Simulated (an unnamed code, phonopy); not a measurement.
# InAs: free energy at 300 K against volume, fitted and tested on a withheld row

The database entry behind the starting cell differs from later determinations by our own check (about 0.4 % short), so it need not match the best structure at ambient conditions.

System: InAs, 1 In and 1 As in the cell, space group F-43m. From the study “InAs (F-43m): phonons against volume”.

Method: DFT PBEsol, scalar-relativistic, plane waves, PAW (unnamed code). Settings shared by all rows: cutoff 420 eV. This functional closes the gap of a crystal that is a semiconductor, so the runs use smearing; on a Γ-centred mesh partly filled states at the band edge can then soften the optical modes and make the results hang on the k-mesh, which was not tested here.

Results; the value marked ? is withheld:

```tsv
volume (Å³/atom)	free energy at 300 K (meV/atom)
27.341	6.77
27.764	2.48
28.186	0.54
28.609	0.75
29.032	?
29.596	8.66
```

**Question.** What free energy at 300 K should the row at volume = 29.032 Å³/atom hold? Fit a suitable law to the other rows.

**Law.** Energy against volume follows the Birch–Murnaghan form, which is a polynomial in the Eulerian strain: second order (which fixes B′ at 4), a parabola in t = (V/28.609)^(−2/3) − 1. In symbols, E = c0 + c1 t + c2 t², with free energy at 300 K in meV/atom.

**Fit.** Least squares on 5 rows gives c0 = 0.73299, c1 = -122.41 and c2 = 10390.8.

```tsv
volume (Å³/atom)	t	computed	fit	computed − fit
27.341	0.030684	6.77	6.760	0.010
27.764	0.020189	2.48	2.497	-0.017
28.186	0.0099801	0.54	0.546	-0.006
28.609	0	0.75	0.733	0.017
29.596	-0.022358	8.66	8.664	-0.004
```

The slope vanishes at t = 0.00589, so the minimum lies at V = 28.609 × (1 + t)^(−3/2) = 28.36 Å³/atom. There B = V d²E/dV² = (4/9)(1 + t)² (d²E/dt²) / V = 52.8 GPa.

**Prediction.** At volume = 29.032 Å³/atom, t = -0.0097372, so the law predicts 2.910 meV/atom. The computed value is 2.94 meV/atom, 0.030 above the prediction. The row lies between fitted rows, so this is an interpolation. The miss is 2.5 times the rms residual of the fit, 0.012.

Measured cost of this study's runs, whether or not they are used above (unnamed code, PBEsol, InAs, 2 atoms, cutoff 420 eV), all on 8 threads of Arm Neoverse V1, shared host:

| run | k-mesh | q-mesh | runs | wall time |
| --- | --- | --- | --- | --- |
| SCF | 6×6×6 | – | 1 | 0.58 s |
| cell relaxation | 12×12×12 | – | 2 | 3.7 to 5.3 s each |
| DFPT phonons | 12×12×12 | 4×4×4 | 6 | 3.4 to 3.7 min each |
| SCF | 12×12×12 | – | 5 | 1.1 to 1.3 s each |

[Logs are printed without paths, hosts, clocks, repeated set-up lines and the standing remarks that a program may print on its own settings, such as how far it seeks lower states.]

[Hosts, paths, dates, database ids (printed as entryN), source tags and the programs' standing remarks are cut or masked in the printed files.]

[A step with changed settings may run another functional than the one named; its input shows which.]
